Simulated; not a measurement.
Records of electronic-structure calculations.

```
! title: Bands by layer and vacuum level of bilayer GaS
! method: DFT, PBE, plane-wave PAW, default files, scalar-relativistic (and 1 further level or step)
! program: unnamed code
! settings of one run: cutoff 420 eV, 12×12×1 k-mesh, Fermi-Dirac occupations, smearing width 0.02 eV, photon energies (21.2, 100, 150, 1486.7, 8047.8) eV, gaussian fwhm 0.2 eV, lorentzian fwhm at zero 0.1 eV, lorentzian slope 0.05 eV per eV, sample temperature 300 K, light unpolarised, analyser angle 60 deg from the beam (unpolarised) or the polarisation (linear), emission gaussian fwhm 0.8 eV, emission angle 60 deg from the normal, DOS method Gaussian, spectral half width 0.1 eV, supercell matrix ([1, 0, 0], [0, 1, 0], [0, 0, 1]), primitive lattice ([3.591184, 0.0, 0.0], [-1.795592, 3.110057, 0.0], [0.0, 0.0, 27.4]) Å, paw
! cost: 5 runs, 34 s in all on 4 threads of INTEL XEON PLATINUM 8581C at 2.10GHz (Emerald Rapids), shared host (the runs of this entry)
! notes: The program’s warnings: xc potential rough in thin density. At 1486.7 eV the valence spectrum has its highest listed peaks within 13 eV at 2.2 eV (S 3p), 3.7 eV (mixed, S 3p leading), 6.2 eV (mixed, Ga 4s leading) and 12.2 eV (mixed, S 3s leading), and the deeper Ga 3d line at 14.4 eV is higher still (without the spin–orbit splitting that a measurement shows). The affinity uses the Kohn–Sham gap, which is too small, so the true affinity is lower and the true ionisation potential usually higher.
! ionisation potential: 5.94 eV
! electron affinity (Kohn–Sham): 3.87 eV
CELL_PARAMETERS angstrom
3.59118 0.00000 0.00000
-1.79559 3.11006 0.00000
0.00000 0.00000 27.40000
ATOMIC_POSITIONS crystal
S 0.33333 0.66667 0.72513
Ga 0.66667 0.33333 0.68523
Ga 0.66667 0.33333 0.59589
S 0.33333 0.66667 0.55613
S 0.66667 0.33333 0.44387
Ga 0.33333 0.66667 0.40411
Ga 0.33333 0.66667 0.31477
S 0.66667 0.33333 0.27487
```

[Logs are printed without paths, hosts, clocks, repeated set-up lines and the standing remarks that a program may print on its own settings, such as how far it seeks lower states.]

[Hosts, paths, dates, database ids (printed as entryN), source tags and the programs' standing remarks are cut or masked in the printed files.]

[Maps of the electrostatic potential energy from the program leave out the sawtooth potential of an applied field or a dipole correction, so their vacuum need not be flat; work functions include it.]
